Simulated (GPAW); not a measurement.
Two runs for the B K edge of atom 2 in YB2 (P6/mmm). Run A: GPAW, LDA, excited-electron core hole (neutral cell), 18-atom cell with 5.7 Å between holes, 6×6×4 k points, dipole transitions, Gaussian full width 0.9 eV up to 4 eV, rising linearly to 3.5 eV at 25 eV. Run B differs in one choice.

Energy from the lowest empty level; intensity scaled to a mean of 1 over the first 20 eV:

| E (eV) | A | B |
| --- | --- | --- |
| -2.0 | 0.00 | 0.00 |
| -1.5 | 0.00 | 0.00 |
| -1.0 | 0.00 | 0.00 |
| -0.5 | 0.03 | 0.05 |
| 0.0 | 0.16 | 0.29 |
| 0.5 | 0.24 | 0.64 |
| 1.0 | 0.22 | 0.80 |
| 1.5 | 0.27 | 0.87 |
| 2.0 | 0.65 | 0.95 |
| 2.5 | 0.98 | 1.18 |
| 3.0 | 0.95 | 1.22 |
| 3.5 | 0.90 | 1.14 |
| 4.0 | 0.98 | 1.36 |
| 4.5 | 1.16 | 1.56 |
| 5.0 | 1.44 | 1.80 |
| 5.5 | 1.69 | 2.05 |
| 6.0 | 1.93 | 2.15 |
| 6.5 | 2.11 | 1.97 |
| 7.0 | 2.08 | 1.66 |
| 7.5 | 1.86 | 1.54 |
| 8.0 | 1.70 | 1.72 |
| 8.5 | 1.68 | 1.99 |
| 9.0 | 1.70 | 2.22 |
| 9.5 | 1.70 | 2.17 |
| 10.0 | 1.68 | 1.72 |
| 10.5 | 1.59 | 1.09 |
| 11.0 | 1.40 | 0.61 |
| 11.5 | 1.17 | 0.38 |
| 12.0 | 1.00 | 0.32 |
| 12.5 | 0.92 | 0.34 |
| 13.0 | 0.87 | 0.38 |
| 13.5 | 0.81 | 0.41 |
| 14.0 | 0.73 | 0.43 |
| 14.5 | 0.67 | 0.43 |
| 15.0 | 0.62 | 0.42 |
| 15.5 | 0.57 | 0.41 |
| 16.0 | 0.53 | 0.39 |
| 16.5 | 0.47 | 0.38 |
| 17.0 | 0.42 | 0.38 |
| 17.5 | 0.38 | 0.39 |
| 18.0 | 0.37 | 0.40 |
| 18.5 | 0.36 | 0.44 |
| 19.0 | 0.37 | 0.50 |
| 19.5 | 0.39 | 0.58 |
| 20.0 | 0.43 | 0.67 |
| 20.5 | 0.48 | 0.76 |
| 21.0 | 0.54 | 0.84 |
| 21.5 | 0.61 | 0.87 |
| 22.0 | 0.68 | 0.86 |
| 22.5 | 0.73 | 0.81 |
| 23.0 | 0.76 | 0.74 |
| 23.5 | 0.76 | 0.65 |
| 24.0 | 0.74 | 0.56 |
| 24.5 | 0.70 | 0.49 |
| 25.0 | 0.64 | 0.44 |
| 25.5 | 0.58 | 0.42 |
| 26.0 | 0.52 | 0.41 |
| 26.5 | 0.48 | 0.41 |
| 27.0 | 0.45 | 0.42 |
| 27.5 | 0.44 | 0.43 |
| 28.0 | 0.44 | 0.44 |
| 28.5 | 0.46 | 0.44 |
| 29.0 | 0.47 | 0.45 |
| 29.5 | 0.49 | 0.46 |
| 30.0 | 0.50 | 0.47 |
| 30.5 | 0.50 | 0.49 |
| 31.0 | 0.50 | 0.51 |

**Question.** What was changed?
a) the volume of the cell
b) the broadening
c) the size of the supercell
d) the plane-wave cutoff

(c): run B changes the supercell atoms from 18 to 3, and the k mesh follows the cell. Against the first run the r.m.s. difference is 33 %. Another feature, at 9.2 eV (2.24), becomes the highest below 16 eV; the one at 6.7 eV (2.14) is now at 6.0 eV (2.15). Other settings could leave a like mark; this is the one that was changed.

Run times and hardware (GPAW, LDA, YB2, cutoff 430 eV), all on 4 MPI ranks of Intel Xeon Platinum 8375C at 2.90GHz (Ice Lake), shared host:

| run | atoms | k-mesh | spectrum's k-mesh | empty bands | core hole | wall time |
| --- | --- | --- | --- | --- | --- | --- |
| SCF | 3 | 9×9×7 | – | – | – | 5.2 s |
| core-level spectrum | 18 | 5×5×3 | 6×6×4 | 163 | XCH | 5.8 min |
| core-level spectrum (altered settings) | 3 | 9×9×6 | 11×11×8 | 30 | XCH | 19 s |

[Hosts, paths, dates, database ids (printed as entryN), source tags and the programs' standing remarks are cut or masked in the printed files.]

[Lists of maxima count a maximum above −3 eV only where it reaches 4 % of the highest in the window and stands out from its surroundings by 2 % of it (1.5 % where it reaches 55 %); shoulders and weaker maxima are passed over, and of the rest the first, up to two pre-edge ones and the few strongest are named.]
